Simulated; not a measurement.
**Optical spectrum of SnClF3 (model structure), level by level**

How far do the settings move the optical read-outs of SnClF3 (model structure)? The structure is a model built here, which may or may not match a known phase.

Program: an electronic-structure code. Level of theory: DFT, PBE, plane-wave PAW, default files, scalar-relativistic, independent-particle optical response without local fields. Results are calculated unless marked as measured.

Report form: the programs' logs are mostly left out.

## 1. Starting point

The cell holds 5 atoms: 1 Sn, 1 Cl and 3 F. Its edges and angles: a = 4.497 Å, b = 6.360 Å, c = 32.147 Å, α = 90.0°, β = 90.0°, γ = 45.0°. The F of the upper face replaced by Cl in a single layer of SnF4. Vacuum lies along c. The height across the vacuum is the one that the program set for its solve, not the one typed.

## 2. Relaxation

The structure was built or cut out here, so it is relaxed before any spectrum is computed.

This step: DFT, PBE, plane-wave PAW, default files, scalar-relativistic, relaxation.

input.yaml

```yaml
crystal:
  lattice:
    - [4.4969346, 0.0, 0.0]
    - [4.4969346, 4.4969346, 0.0]
    - [0.0, 0.0, 19.75882]
  atoms:
    - { symbol: Sn, position: [0.0, 0.0, 0.5] }
    - { symbol: Cl, position: [0.0, 0.0, 0.60561414] }
    - { symbol: F, position: [0.5, 0.5, 0.5] }
    - { symbol: F, position: [0.5, 0.0, 0.5] }
    - { symbol: F, position: [0.0, 0.0, 0.39438586] }
  periodic: [true, true, false]
kpoints:
  mp_grid: { grid: [8, 8, 1] }
scf:
  occupations: { method: fermi_dirac, width: 0.05 }
hamiltonian:
  xc: pbe
  pseudopotentials: { kind: paw }
output:
  forces: true
  stress: true
relax:
  f_tol: 0.02
  max_steps: 50
  cell: {}
```

Run with:

```bash
> dft run input.yaml --threads 4 --pin off --max-ram 8192MiB --backend cpu --events-out ev --progress --plain --runs-dir out
```

Wall time 32 s (4 threads of Intel Xeon Platinum 8488C (Sapphire Rapids), shared host); peak memory 1 GiB; 2 min of CPU time.

With the open boundary the program solves in a cell lengthened to 32.1 Å along the normal; volumes below are of that cell.

The steps of the relaxation:

```csv
step,energy less that of the first step (eV),largest force component (eV/Å),volume (Å³)
1,0.0000,7.9083,650.10
2,-1.1244,1.0026,605.24
3,-1.2406,0.3842,575.01
4,-1.2500,0.1695,567.50
5,-1.2499,0.0478,568.75
6,-1.2499,0.0072,569.03
7*,-1.2340,0.0102,569.03
8,-1.2359,0.0005,566.43
9*,-1.2348,0.0008,566.43
```

Relaxation steps marked * repeat the geometry before them on a plane-wave basis chosen anew for their cell, so energy and pressure can jump there.

Forces are held to the 8 operations that the run works with; a distortion that breaks them can't arise in this run.

```csv
cell as run,before,after,change
a (Å),4.497,4.198,-6.7 %
b (Å),6.360,5.936,-6.7 %
```

The atoms that moved most (Å, along periodic axes as changes of fractional coordinates times the final cell, across vacuum about the mean position):

```csv
atom,dx,dy,dz,length
Cl2,0.000,0.000,0.154,0.154
F5,0.000,0.000,0.132,0.132
F4,0.000,0.000,-0.111,0.111
F3,0.000,0.000,-0.111,0.111
Sn1,0.000,0.000,-0.063,0.063
```

Final coordinates:

```xyz
5
Lattice="4.1976 0.0000 0.0000 4.1976 4.1976 0.0000 0.0000 0.0000 32.1472" Properties=species:S:1:pos:R:3
Sn    0.0000    0.0000    9.8160
Cl    0.0000    0.0000   12.1198
F     4.1976    2.0988    9.7682
F     2.0988    0.0000    9.7682
F     0.0000    0.0000    7.9248
```

The relaxation ends with a largest force component of 7.6e-4 eV/Å.

## 3. Spectrum

The spectrum is a sum over vertical transitions between filled and empty bands at the fixed density, so many empty bands are needed.

This step: DFT, PBE, plane-wave PAW, default files, scalar-relativistic, independent-particle optical response without local fields.

input.yaml

```yaml
crystal:
  lattice:
    - [4.1976061666, 0.0, 0.0]
    - [4.1976061666, 4.1976061666, 0.0]
    - [0.0, 0.0, 32.1472431269]
  atoms:
    - { symbol: Sn, position: [0.0, 0.0, 0.3053448668] }
    - { symbol: Cl, position: [0.0, 0.0, 0.3770074709] }
    - { symbol: F, position: [0.5, 0.5, 0.3038589958] }
    - { symbol: F, position: [0.5, 0.0, 0.3038589958] }
    - { symbol: F, position: [0.0, 0.0, 0.2465171102] }
  periodic: [true, true, false]
kpoints:
  mp_grid: { grid: [9, 9, 1] }
scf:
  occupations: { method: fixed }
hamiltonian:
  xc: pbe
  pseudopotentials: { kind: paw }
output:
  optics:
    e_range: [0, 12]
    de: 0.05
    sigma: 0.1
    nscf_kmesh: { grid: [12, 12, 1] }
    bands: { spectra_wanted_up_to: 12 }
```

It took 46 s on 4 threads; peak memory 1.7 GiB.

Numbers from this step:

- static polarisability along x: 0.6875 Å
- onset (0.5 % absorbance, or the direct gap if higher): 4.193 eV
- strongest absorbance peak: 11.69 eV
- peak absorbance: 10.39 %
- least direct gap on the mesh: 2.862 eV
- bands summed: 56
- spectra valid up to: 15.85 eV
- program's estimate of the k-sum error in Im epsilon: 0.11 %
- electrons in the f-sum: 12.44

The absorbance of the free sheet, E ∥ x or y has structure finer than the step of the table below, so its rows give means over 0.25 eV, whole bins alone (the curve runs from 0 to 12 eV). Peaks (eV: height): 5.950: 2.77, 9.000: 8.99, 9.650: 8.53, 10.600: 6.38, 11.700: 10.4.

Absorbance of the free sheet, E ∥ x or y against photon energy; means over each step:

```csv
photon energy (eV),"absorbance of the free sheet, E ∥ x or y (%)"
2.50,1.9e-5
2.75,0.0349
3.00,0.186
3.25,0.158
3.50,0.123
3.75,0.110
4.00,0.329
4.25,0.512
4.50,0.482
4.75,0.422
5.00,0.416
5.25,0.495
5.50,1.35
5.75,2.24
6.00,2.65
6.25,1.94
6.50,1.55
6.75,1.10
7.00,0.504
7.25,0.233
7.50,0.392
7.75,1.02
8.00,0.882
8.25,1.28
8.50,5.94
8.75,7.48
9.00,8.44
9.25,6.43
9.50,6.60
9.75,7.21
10.00,4.14
10.25,4.37
10.50,6.07
10.75,6.05
11.00,6.16
11.25,5.28
11.50,7.08
11.75,9.74
```

## 4. Coarser mesh, 6×6×1

A change of the response mesh tests the sum over the zone.

Edit input.yaml of step 3 so:

```diff
@@ -24,3 +24,3 @@
     sigma: 0.1
-    nscf_kmesh: { grid: [12, 12, 1] }
+    nscf_kmesh: { grid: [6, 6, 1] }
     bands: { spectra_wanted_up_to: 12 }
```

The job ended after 22 s (4 threads; peak memory 1.5 GiB).

Numbers from this step:

| Item | Value |
| --- | --- |
| static polarisability along x | 0.6878 Å |
| onset (0.5 % absorbance, or the direct gap if higher) | 4.194 eV |
| program's estimate of the k-sum error in Im epsilon | 0.23 % |

The absorbance of the free sheet has structure finer than the step of the table below, so its rows give means over 0.5 eV, whole bins alone (the curve runs from 0 to 12 eV). Peaks (eV: height): base run 5.95: 2.77, 9.00: 8.99, 9.65: 8.53, 10.60: 6.38, 11.70: 10.4; coarser mesh, 6×6×1 5.95: 2.76, 9.00: 8.98, 9.65: 8.52, 10.60: 6.38, 11.70: 10.4.

The runs together. Table of absorbance of the free sheet by photon energy; means over each step:

```csv
photon energy (eV),base run (%),"coarser mesh, 6×6×1 (%)"
2.5,9.3e-4,9.3e-4
3.0,0.152,0.151
3.5,0.125,0.125
4.0,0.317,0.317
4.5,0.479,0.479
5.0,0.423,0.423
5.5,1.32,1.32
6.0,2.48,2.48
6.5,1.54,1.54
7.0,0.531,0.531
7.5,0.496,0.496
8.0,0.896,0.896
8.5,5.19,5.18
9.0,7.85,7.85
9.5,6.90,6.91
10.0,4.57,4.57
10.5,5.81,5.81
11.0,5.97,5.97
11.5,7.32,7.32
```

The static polarisability stays at 0.688 Å, the least direct gap stays at 2.86 eV and the onset stays at 4.19 eV, in 48 % of the base run's time.

## 5. Functional r2SCAN

r2SCAN is a meta-GGA; through the kinetic-energy density it tends to open gaps somewhat over a GGA.

This step: DFT, r2SCAN, plane-wave PAW, default files, scalar-relativistic, independent-particle optical response without local fields.

Edit input.yaml of step 4 so:

```diff
@@ -17,3 +17,3 @@
 hamiltonian:
-  xc: pbe
+  xc: r2scan
   pseudopotentials: { kind: paw }
@@ -24,3 +24,3 @@
     sigma: 0.1
-    nscf_kmesh: { grid: [6, 6, 1] }
+    nscf_kmesh: { grid: [12, 12, 1] }
     bands: { spectra_wanted_up_to: 12 }
```

It took 99 s on 4 threads; peak memory 2.9 GiB; 6.5 min of CPU time.

This step gave:

```
static polarisability along x                         : 0.6025 Å
onset (0.5 % absorbance, or the direct gap if higher) : 5.997 eV
strongest absorbance peak                             : 9.747 eV
peak absorbance                                       : 9.896 %
least direct gap on the mesh                          : 3.416 eV
bands summed                                          : 53
spectra valid up to                                   : 15.95 eV
program's estimate of the k-sum error in Im epsilon   : 0.15 %
electrons in the f-sum                                : 12.25
```

The absorbance of the free sheet has structure finer than the step of the table below, so its rows give means over 0.25 eV, whole bins alone (the curve runs from 0 to 12 eV). Peaks (eV: height): base run 5.950: 2.77, 9.000: 8.99, 9.650: 8.53, 10.600: 6.38, 11.700: 10.4; functional r2SCAN 6.650: 3.21, 9.750: 9.89, 10.400: 8.58, 11.650: 5.97.

The runs together. Absorbance of the free sheet against photon energy; means over each step:

```csv
photon energy (eV),base run (%),functional r2SCAN (%)
2.50,1.9e-5,0
2.75,0.0349,0
3.00,0.186,0
3.25,0.158,0.0116
3.50,0.123,0.144
3.75,0.110,0.150
4.00,0.329,0.119
4.25,0.512,0.0996
4.50,0.482,0.111
4.75,0.422,0.378
5.00,0.416,0.483
5.25,0.495,0.424
5.50,1.35,0.409
5.75,2.24,0.422
6.00,2.65,0.514
6.25,1.94,1.14
6.50,1.55,2.69
6.75,1.10,2.77
7.00,0.504,1.70
7.25,0.233,1.22
7.50,0.392,0.710
7.75,1.02,0.436
8.00,0.882,0.244
8.25,1.28,0.228
8.50,5.94,0.948
8.75,7.48,1.06
9.00,8.44,1.64
9.25,6.43,5.21
9.50,6.60,6.78
9.75,7.21,8.99
10.00,4.14,6.35
10.25,4.37,7.21
10.50,6.07,6.97
10.75,6.05,4.15
11.00,6.16,3.81
11.25,5.28,4.92
11.50,7.08,5.79
11.75,9.74,5.85
```

The static polarisability goes from 0.688 to 0.603 Å, the least direct gap goes from 2.86 to 3.42 eV and the onset goes from 4.19 to 6.00 eV, at 2.1 times the base run's time.

## 6. Cost and result

Times are for 4 threads of Intel Xeon Platinum 8488C (Sapphire Rapids), shared host. The runs compared:

```csv
no.,run,"onset (0.5 % absorbance, or the direct gap if higher) (eV)",static polarisability along x (Å),least direct gap on the mesh (eV),time,memory (GiB)
1,spectrum,4.193,0.6875,2.862,46 s,1.7
2,"coarser mesh, 6×6×1",4.194,0.6878,2.862,22 s,1.5
3,functional r2SCAN,5.997,0.6025,3.416,99 s,2.9
```

## 7. Summary of results

* static polarisability along x: 0.688 Å
* onset (0.5 % absorbance, or the direct gap if higher): 4.19 eV
* strongest absorbance peak: 11.7 eV
* peak absorbance: 10.4 %

What this shows: The static polarisability moves most in “functional r2SCAN” (-12 %). It changes by under 1 % in “coarser mesh, 6×6×1”. The absorbance passes 0.5 % only at 4.19 eV, 1.33 eV above the least direct gap: the lowest transitions are weak or forbidden for this polarisation, or few states take part. Across the runs of step 6 the onset (0.5 % absorbance, or the direct gap if higher) runs from 4.19 eV (spectrum) to 6.00 eV (functional r2SCAN), while the wall time spans a factor of 4.5. Excitons and phonon-assisted transitions are missing, and so are local fields; PBE gaps are as a rule too small, which pulls the onset down and the polarisability up. In the base run ε includes the program's bounded estimate of what the bands above those summed add. Spin-orbit coupling is left out although heavy atoms are present. In the base run the cell is 32.1 Å high, and the in-plane polarisability is (ε − 1) times that height over 4π; a run in another cell uses its own height.

[Logs are printed without paths, hosts, clocks, repeated set-up lines and the standing remarks that a program may print on its own settings, such as how far it seeks lower states.]

[Hosts, paths, dates, database ids (printed as entryN), source tags and the programs' standing remarks are cut or masked in the printed files.]
